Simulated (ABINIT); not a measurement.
PtSe2 (P-3m1), treated twice.

```
Pt Se
1.0
     3.71731    0.00000    0.00000
    -1.85865    3.21928    0.00000
     0.00000    0.00000    5.82007
Pt Se
1 2
Direct
  0.00000 0.00000 0.00000
  0.66667 0.33333 0.77461
  0.33333 0.66667 0.22539
```

The cell and positions are those that the Materials Project relaxed with its own functionals (PBE, PBE+U or r2SCAN), kept fixed. Spin-orbit coupling is left out unless a run names it.

The first (ABINIT, G0W0 on PBE, norm-conserving files, 3×3×2 mesh, 83 bands, screening to 68.6 eV, Godby-Needs plasmon pole) moved the gap on the mesh from 0.74 eV to 1.44 eV.

Question: What gap does the second give (ABINIT, G0W0 on PBE, norm-conserving files, 3×3×2 mesh, 112 bands, screening to 93.3 eV, Godby-Needs plasmon pole)?

1.48 eV, that is +0.04 eV from the first. More bands and a higher cutoff deepen the correlation part, unequally for the two edges.

A denser mesh or path gives a starting gap of 0.60 eV: the GW mesh misses a band edge, so its gaps are not the fundamental one.

The 3×3×2 mesh is coarse for this cell, which bears on the long-range parts of exchange and screening.

Measured cost of this study's runs, whether or not they are used above (ABINIT, PBE, PtSe2, 3 atoms, cutoff 48 Ha), all on 4 MPI ranks of Arm Neoverse V2, shared host:

| run | k-mesh | bands | screening cutoff | frequencies | wall time |
| --- | --- | --- | --- | --- | --- |
| SCF | 6×6×4 | – | – | – | 90 s |
| states at fixed density | 3×3×2 | 476 | – | – | 8.7 min |
| screening | 3×3×2 | 83 | 2.5 Ha | plasmon pole | 22 s |
| G0W0 self-energy | 3×3×2 | 83 | 2.5 Ha | plasmon pole | 6.5 s |
| screening | 3×3×2 | 112 | 3.4 Ha | plasmon pole | 34 s |
| G0W0 self-energy | 3×3×2 | 112 | 3.4 Ha | plasmon pole | 8.3 s |

Each time is that of one step. Some steps read the files of earlier runs, which need not all be listed here.

[Paths, hosts, dates, memory and timing lines, banners, echoed tables and standing remarks are left out of the program output.]

[Logs are printed without paths, hosts, clocks, repeated set-up lines and the standing remarks that a program may print on its own settings, such as how far it seeks lower states.]

[Runs of the session that timed out or met a known fault of the program may be left out.]

[Hosts, paths, dates, database ids (printed as entryN), source tags and the programs' standing remarks are cut or masked in the printed files.]

[G0W0 gaps are taken among the corrected bands and points alone; a level outside them can change the order at an edge.]

[Where the unnamed code stands beside ABINIT at settings called matched, ABINIT's density can come from a denser mesh and the files from another edition; pairs whose starting gaps differed by over 0.03 eV were left out, so agreement reads better than it is.]
